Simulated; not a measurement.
In doubt: masses and optical values from hybrid runs of this build are listed as unsure, which bears on the screening that GW takes from such a start.

Rows from a G0W0 calculation on GaS (P6_3/mmc) (G0W0 on HSE06, plane waves, PAW; 6×6×2 mesh, 1278 empty bands, screening to 220 eV), in eV. Spin-orbit coupling is left out.

```csv
row,k,band,start,Σx,Σc at the solution,Vxc
A,"(0.000, -0.500, 0.000)",c1,8.129,-7.642,-3.554,-11.182
B,Γ,c1,8.488,-9.976,-4.074,-14.014
C,Γ,v1,5.853,-17.490,1.110,-15.840
D,"(0.000, -0.500, 0.000)",c2,8.473,-8.787,-3.899,-12.690
E,Γ,c2,9.196,-10.066,-4.209,-14.301
F,"(0.000, -0.500, 0.000)",v1,4.125,-16.182,1.316,-14.282
```

**Question.** Give the quasiparticle energies and the shift of each level.

The quasiparticle equation reads E = start + Σx + Σc(E) − Vxc.

| row | E (eV) | shift (eV) |
| --- | --- | --- |
| A | 8.115 | −0.014 |
| B | 8.452 | −0.035 |
| C | 5.312 | −0.541 |
| D | 8.476 | +0.004 |
| E | 9.221 | +0.025 |
| F | 3.541 | −0.584 |

The gap over the computed points goes from 2.28 eV to 2.80 eV.

Limits: not at the basis limit; no spin-orbit coupling.

The run (G0W0, HSE06, GaS, 8 atoms, k-mesh 6×6×2, cutoff 420 eV, 1278 empty bands, screening cutoff 220 eV, contour deformation) took 6.4 min on 1 × NVIDIA H100 80GB HBM3 (shared by up to 3 runs) with 3 threads of AMD EPYC 7R13 (Zen 3), shared host.

[Paths, hosts, dates, memory and timing lines, banners, echoed tables and standing remarks are left out of the program output.]

[Logs are printed without paths, hosts, clocks, repeated set-up lines and the standing remarks that a program may print on its own settings, such as how far it seeks lower states.]

[Runs of the session that timed out or met a known fault of the program may be left out.]

[Cells called generated may have been cut or substituted from an entry of the Crystallography Open Database or the Materials Project.]

[Hosts, paths, dates, database ids (printed as entryN), source tags and the programs' standing remarks are cut or masked in the printed files.]
